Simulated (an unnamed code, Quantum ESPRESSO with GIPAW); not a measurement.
# 19F and 17O NMR of BaScO2F, calculated

The task is to compute NMR shifts of BaScO2F site by site and to simulate its spectra.

Calculated with Quantum ESPRESSO with GIPAW 8.0dev (patched build); DFT, PBEsol, plane-wave PAW (pslibrary 1.0.0 recipes), scalar-relativistic, GIPAW; a patched development version of the program.

## 1. Set-up

Symmetry: P4/mmm, No. 123, tetragonal system. Conventional cell: a = 4.207 Å, b = 4.207 Å, c = 4.211 Å, α = 90.00°, β = 90.00°, γ = 90.00°. Ba has 4 F at 2.97 Å and 8 O at 2.98 Å nearest. Nearest to Sc lie 4 O at 2.10 Å and 2 F at 2.11 Å. Nearest to F lie 2 Sc at 2.11 Å and 4 Ba at 2.97 Å. Nearest to O lie 2 Sc at 2.10 Å and 4 Ba at 2.98 Å. Farther neighbours and most contacts between anions are not listed.

The cell is a computed entry of the Materials Project; it need not be the form that is stable at ambient conditions.

## 2. Self-consistent run

First the ground state. The response equations take the occupied wavefunctions as exact, so conv_thr is set much tighter than for an energy. No empty states are asked for: the response is solved without them. The mesh has a spacing of 0.30 Å⁻¹ at most. The PAW files were made with ld1.x from the pslibrary 1.0.0 recipes, with GIPAW reconstruction switched on (the recipe of F slightly mended, as the packaged one fails to give a sound file).

Input file run_scf.py:

```python
from ase import Atoms
from ase.calculators.espresso import Espresso, EspressoProfile

atoms = Atoms(
    ['Ba', 'Sc', 'F', 'O', 'O'],
    cell=[
        [4.20694700, 0.00000000, 0.00000000],
        [0.00000000, 4.20694700, 0.00000000],
        [0.00000000, 0.00000000, 4.21141300],
    ],
    scaled_positions=[
        [0.50000000, 0.50000000, 0.50000000],
        [0.00000000, 0.00000000, 0.00000000],
        [0.00000000, 0.00000000, 0.50000000],
        [0.00000000, 0.50000000, 0.00000000],
        [0.50000000, 0.00000000, 0.00000000],
    ],
    pbc=True,
)
atoms.calc = Espresso(
    profile=EspressoProfile(command='mpirun -np 4 pw.x -nk 4', pseudo_dir='./'),
    pseudopotentials={
        'Ba': 'Ba.pbesol-spn-kjpaw_psl.1.0.0-gipaw.UPF',
        'Sc': 'Sc.pbesol-spn-kjpaw_psl.1.0.0-gipaw.UPF',
        'F': 'F.pbesol-n-kjpaw_psl.1.0.0-gipaw.UPF',
        'O': 'O.pbesol-n-kjpaw_psl.1.0.0-gipaw.UPF',
    },
    input_data={
        'control': {'calculation': 'scf', 'prefix': 'x', 'outdir': './tmp/'},
        'system': {'ecutwfc': 60, 'ecutrho': 410, 'nbnd': 20},
        'electrons': {'conv_thr': 1.0e-10, 'mixing_beta': 0.7, 'electron_maxstep': 100},
    },
    kpts=(5, 5, 5),
    koffset=(1, 1, 1),
)
print('energy', atoms.get_potential_energy(), 'eV')
```

ASE writes espresso.pwi from it and starts pw.x, whose log goes to espresso.pwo.

Input file espresso.pwi:

```
&CONTROL
   calculation      = 'scf'
   outdir           = './tmp/'
   prefix           = 'x'
   pseudo_dir       = './'
/
&SYSTEM
   nbnd             = 20
   ecutwfc          = 60
   ecutrho          = 410
   ntyp             = 4
   nat              = 5
   ibrav            = 0
/
&ELECTRONS
   electron_maxstep = 100
   conv_thr         = 1e-10
   mixing_beta      = 0.7
/
&IONS
/
&CELL
/
&FCP
/
&RISM
/
ATOMIC_SPECIES
Ba 137.327 Ba.pbesol-spn-kjpaw_psl.1.0.0-gipaw.UPF
Sc 44.955908 Sc.pbesol-spn-kjpaw_psl.1.0.0-gipaw.UPF
F 18.998403163 F.pbesol-n-kjpaw_psl.1.0.0-gipaw.UPF
O 15.999 O.pbesol-n-kjpaw_psl.1.0.0-gipaw.UPF

K_POINTS automatic
5 5 5  1 1 1

CELL_PARAMETERS angstrom
4.20694700000000 0.00000000000000 0.00000000000000
0.00000000000000 4.20694700000000 0.00000000000000
0.00000000000000 0.00000000000000 4.21141300000000

ATOMIC_POSITIONS angstrom
Ba 2.1034735000 2.1034735000 2.1057065000  
Sc 0.0000000000 0.0000000000 0.0000000000  
F 0.0000000000 0.0000000000 2.1057065000  
O 0.0000000000 2.1034735000 0.0000000000  
O 2.1034735000 0.0000000000 0.0000000000
```

Started as:

```
> python run_scf.py
```

What it wrote:

```text
Warning: card &CELL ignored
Warning: card &FCP ignored
Warning: card &RISM ignored
[...]
as large as its charge; the limit is 4.5
     Functions over the limit replaced by smooth ones with the moment of the charge, as mend_augmentation asks: 4
     This moves results (see INPUT_PW). Waves and levels in the save fit builds from 8.0dev_s219 on
     using ibrav=0 with symmetry is DISCOURAGED, use correct ibrav instead

     bravais-lattice index     =            0
     lattice parameter (alat)  =       7.9500  a.u.
     unit-cell volume          =     502.9890 (a.u.)^3
     number of atoms/cell      =            5
     number of atomic types    =            4
     number of electrons       =        40.00
     number of Kohn-Sham states=           20
     kinetic-energy cutoff     =      60.0000  Ry
     charge density cutoff     =     410.0000  Ry
     scf convergence threshold =      1.0E-10
     mixing beta               =       0.7000
     number of iterations used =            8  plain     mixing
     Exchange-correlation= SLA-PW-PSX-PSC
                           (   1   4  10   8   0   0   0)
[...]
Ba               10.00   137.32700     Ba( 1.00)
     Sc               11.00    44.95591     Sc( 1.00)
     F                 7.00    18.99840     F ( 1.00)
     O                 6.00    15.99900     O ( 1.00)

     16 Sym. Ops., with inversion, found
[...]
number of k points=    18
[...]
Dense  grid:    70503 G-vectors     FFT dimensions: (  54,  54,  54)

     Smooth grid:    31463 G-vectors     FFT dimensions: (  40,  40,  40)

     Check: negative core charge=   -0.000006

     Initial potential from superposition of free atoms

     starting charge      39.9819, renormalised to      40.0000
     Starting wfcs are   27 randomized atomic wfcs

     Self-consistent Calculation

     iteration #  1     ecut=    60.00 Ry     beta= 0.70
     Davidson diagonalization with overlap
     ethr =  1.00E-02,  avg # of iterations =  1.1

     total energy              =    -725.67249167 Ry
     estimated scf accuracy    <       1.68188554 Ry

     iteration #  2     ecut=    60.00 Ry     beta= 0.70
     Davidson diagonalization with overlap
     ethr =  4.20E-03,  avg # of iterations =  9.0

     total energy              =    -726.13099619 Ry
     estimated scf accuracy    <       4.28773603 Ry

     iteration #  3     ecut=    60.00 Ry     beta= 0.70
     Davidson diagonalization with overlap
     ethr =  4.20E-03,  avg # of iterations =  5.6

     total energy              =    -726.62276357 Ry
     estimated scf accuracy    <       0.22866008 Ry

[...]
total energy              =    -726.76707159 Ry
[...]
iteration # 32     ecut=    60.00 Ry     beta= 0.70
     Davidson diagonalization with overlap
     ethr =  8.57E-13,  avg # of iterations =  3.0

     total energy              =    -726.76707159 Ry
     estimated scf accuracy    <          6.8E-10 Ry

     iteration # 33     ecut=    60.00 Ry     beta= 0.70
     Davidson diagonalization with overlap
     ethr =  8.57E-13,  avg # of iterations =  7.8

     End of self-consistent calculation
     [one-electron energies left out]

!    total energy              =    -726.76707159 Ry
     total all-electron energy =    -18291.592705 Ry
     estimated scf accuracy    <          6.7E-11 Ry

     The total energy is the sum of the following terms:
     one-electron contribution =     -76.79364474 Ry
     hartree contribution      =      62.80489278 Ry
     xc contribution           =     -61.85815510 Ry
     ewald contribution        =    -194.65924353 Ry
     one-center paw contrib.   =    -456.26092100 Ry

     convergence has been achieved in  33 iterations
[...]
JOB DONE.
```

It took 52 s on 4 MPI ranks of Arm Neoverse V1, shared host; peak memory 0.71 GiB.

It converged in 33 cycles to an estimated accuracy of 7e-11 Ry, on 18 irreducible k-points.

## 3. GIPAW: job nmr

The job finds the current that a weak uniform field induces (applied as a long wave, q_gipaw) and the field that this current makes at each nucleus. On atoms with p or d valence electrons much of the paramagnetic part arises close to the nucleus, where the PAW partial waves rebuild the true states. pawproj makes the reconstruction use the PAW data sets' own projectors.

Input file nmr.in:

```
&inputgipaw
  job = 'nmr'
  prefix = 'x'
  tmp_dir = './tmp/'
  restart_mode = 'from_scratch'
  verbosity = 'low'
  q_gipaw = 0.01
  spline_ps = .true.
  conv_threshold = 1.0d-11
  use_nmr_macroscopic_shape = .false.
  pawproj(1) = .true.
  pawproj(2) = .true.
  pawproj(3) = .true.
  pawproj(4) = .true.
/
```

Started as:

```
> mpirun -np 4 gipaw.x -in nmr.in > nmr.out
```

What it wrote:

```text
[banner, memory and clock lines left out]
[a note of our patched build left out]

     Parallelizing q-star over 1 images

     IMPORTANT: XC functional enforced from input :
     Exchange-correlation= PBESOL
                           (   1   4  10   8   0   0   0)
     Any further DFT definition will be discarded
     Please, verify this is what you really want

     In Ba.pbesol-spn-kjpaw_psl.1.0.0-gipaw.UPF the largest augmentation function (projectors 4 and 5, L = 2) is 20.3 times
     as large as its charge; the limit is 4.5
     Functions over the limit replaced by smooth ones with the moment of the charge, as in the saved run: 4

     Check: negative core charge=   -0.000006
[...]
projs nearly linearly dependent: l=0  n1,n2= 1, 2  s=  0.99040722
[...]
alpha_pv=     95.7200 eV

     spline_ps is .false., expect some extrapolation errors

     q-space interpolation up to    72.00 Rydberg

     GIPAW job: nmr
     NMR macroscopic correction: no
[...]
Computing the magnetic susceptibility     isolve=0    ethr=  0.1000E-10
     Starting from scratch
     k-point #    1 of    18      pool #  1    cpu time:       1.7
[...]
End of magnetic susceptibility calculation

     f-sum rule (1st term):
           -41.0589          0.0000          0.0000
             0.0000        -41.0589          0.0000
             0.0000          0.0000        -41.1761

     f-sum rule (2nd term):
            -0.7915          0.0000          0.0000
             0.0000         -0.7915          0.0000
             0.0000          0.0000         -0.6891

     f-sum rule (should be   -41.8579):
           -41.8505          0.0000          0.0000
             0.0000        -41.8505          0.0000
             0.0000          0.0000        -41.8652

[... susceptibilities left out ...]
     Contributions to the NMR chemical shifts: -------------------------------

     Macroscopic shape contribution in ppm:                    0.00
             0.0000          0.0000          0.0000
             0.0000          0.0000          0.0000
             0.0000          0.0000          0.0000

     Core contribution in ppm:

     Atom  1  Ba  pos: (  0.500000  0.500000  0.500531)  core sigma:        6128.20
     Atom  2  Sc  pos: (  0.000000  0.000000  0.000000)  core sigma:        1336.06
     Atom  3  F   pos: (  0.000000  0.000000  0.500531)  core sigma:         305.83
     Atom  4  O   pos: (  0.000000  0.500000  0.000000)  core sigma:         270.50
     Atom  5  O   pos: (  0.500000  0.000000  0.000000)  core sigma:         270.50

     Bare contribution in ppm:

     Atom  1  Ba  pos: (  0.500000  0.500000  0.500531)  bare sigma:          97.69
[...]
Atom  2  Sc  pos: (  0.000000  0.000000  0.000000)  bare sigma:         -40.34
[...]
Atom  3  F   pos: (  0.000000  0.000000  0.500531)  bare sigma:          70.20
[...]
Atom  4  O   pos: (  0.000000  0.500000  0.000000)  bare sigma:         -75.01
[...]
Atom  5  O   pos: (  0.500000  0.000000  0.000000)  bare sigma:         -75.01
[...]
Diamagnetic contribution in ppm:

     Atom  1  Ba  pos: (  0.500000  0.500000  0.500531)  dia sigma:         -38.33
[...]
Atom  2  Sc  pos: (  0.000000  0.000000  0.000000)  dia sigma:          -9.30
[...]
Atom  3  F   pos: (  0.000000  0.000000  0.500531)  dia sigma:          43.21
[...]
Atom  4  O   pos: (  0.000000  0.500000  0.000000)  dia sigma:          17.20
[...]
Atom  5  O   pos: (  0.500000  0.000000  0.000000)  dia sigma:          17.20
[...]
Paramagnetic contribution in ppm:

     Atom  1  Ba  pos: (  0.500000  0.500000  0.500531)  para sigma:       -3643.04
[...]
Atom  2  Sc  pos: (  0.000000  0.000000  0.000000)  para sigma:        -295.48
[...]
Atom  3  F   pos: (  0.000000  0.000000  0.500531)  para sigma:          81.77
[...]
Atom  4  O   pos: (  0.000000  0.500000  0.000000)  para sigma:        -219.72
[...]
Atom  5  O   pos: (  0.500000  0.000000  0.000000)  para sigma:        -219.72
[...]
Paramagnetic US occ-occ contribution in ppm:

     Atom  1  Ba  pos: (  0.500000  0.500000  0.500531)  para_oo sigma:          -5.50
[...]
Atom  2  Sc  pos: (  0.000000  0.000000  0.000000)  para_oo sigma:          -4.68
[...]
Atom  3  F   pos: (  0.000000  0.000000  0.500531)  para_oo sigma:           2.33
[...]
Atom  4  O   pos: (  0.000000  0.500000  0.000000)  para_oo sigma:           4.07
[...]
Atom  5  O   pos: (  0.500000  0.000000  0.000000)  para_oo sigma:           4.07
[...]
Paramagnetic US L_R Q_R contribution in ppm:

     Atom  1  Ba  pos: (  0.500000  0.500000  0.500531)  para_lq sigma:        2432.73
[...]
Atom  2  Sc  pos: (  0.000000  0.000000  0.000000)  para_lq sigma:        -381.76
[...]
Atom  3  F   pos: (  0.000000  0.000000  0.500531)  para_lq sigma:        -313.99
[...]
Atom  4  O   pos: (  0.000000  0.500000  0.000000)  para_lq sigma:        -231.45
[...]
Atom  5  O   pos: (  0.500000  0.000000  0.000000)  para_lq sigma:        -231.45
[...]
Total NMR chemical shifts in ppm: ---------------------------------------
     (adopting the Simpson convention for anisotropy and asymmetry)-----------

     Atom  1  Ba  pos: (  0.500000  0.500000  0.500531)  Total sigma:        4971.75
          4921.5541         -0.0000         -0.0000
            -0.0000       4921.5541         -0.0000
            -0.0000         -0.0000       5072.1472

     Ba      1    anisotropy:    150.59    eta:    0.0000
[...]
Atom  2  Sc  pos: (  0.000000  0.000000  0.000000)  Total sigma:         604.49
           689.4835         -0.0000          0.0000
             0.0000        689.4835         -0.0000
             0.0000          0.0000        434.5118

     Sc      2    anisotropy:   -254.97    eta:    0.0000
[...]
Atom  3  F   pos: (  0.000000  0.000000  0.500531)  Total sigma:         189.34
           153.4190          0.0000         -0.0000
            -0.0000        153.4190         -0.0000
            -0.0000          0.0000        261.1965

     F       3    anisotropy:    107.78    eta:    0.0000
[...]
Atom  4  O   pos: (  0.000000  0.500000  0.000000)  Total sigma:        -234.40
          -393.9461          0.0000         -0.0000
            -0.0000        -25.6768         -0.0000
             0.0000         -0.0000       -283.5698

     O       4    anisotropy:    313.08    eta:    0.5288
[...]
Atom  5  O   pos: (  0.500000  0.000000  0.000000)  Total sigma:        -234.40
[... its tensor is left out ...]
```

Wall time 4 min (4 MPI ranks); peak memory 0.48 GiB.

The f-sum rule is met to 0.0074 of 41.9 (0.02 %). Converged shieldings require that this miss be small, but a small miss does not prove them. This build smooths some augmentation functions of the files as it reads them, which, it says, moves results; by how much was not measured here.

From the symmetric part of each tensor, with principal values σ11 ≤ σ22 ≤ σ33: σ_iso is their mean, the span is σ33 − σ11 and the skew 3(σ_iso − σ22)/span. (gipaw.x prints an anisotropy in another convention.)

```
site  atom no.  atoms in cell  σ_iso (ppm)  span (ppm)   skew
  Ba         1              1         4972         151   1.00
  Sc         2              1          604         255  -1.00
   F         3              1        189.3       107.8   1.00
   O         4              2       -234.4       368.3   0.40
```

The macroscopic shape term is switched off. For a spherical sample the valence susceptibility of this run would add about 7 ppm to every site, a rough estimate, since the susceptibility converges slowly and lacks part of the PAW terms. Differences within the crystal don't depend on it, but shieldings of different compounds can't be compared to better than a few ppm without it.

An axis of order three or more runs through Ba, Sc and F, so two principal values coincide and the skew is ±1. In this run the largest span is that of O (site symmetry mmm), with principal values -393.9, -283.6 and -25.7 ppm.

(Continued in part 2 of 2.)

[Banner, clock, file and message-heading lines were taken out of the pw.x and gipaw.x logs.]

[Logs are printed without paths, hosts, clocks, repeated set-up lines and the standing remarks that a program may print on its own settings, such as how far it seeks lower states.]

[Hosts, paths, dates, database ids (printed as entryN), source tags and the programs' standing remarks are cut or masked in the printed files.]

[Where no reference line passes its bar on scatter, no shift is given, so a measured shift of this compound may stand uncompared.]
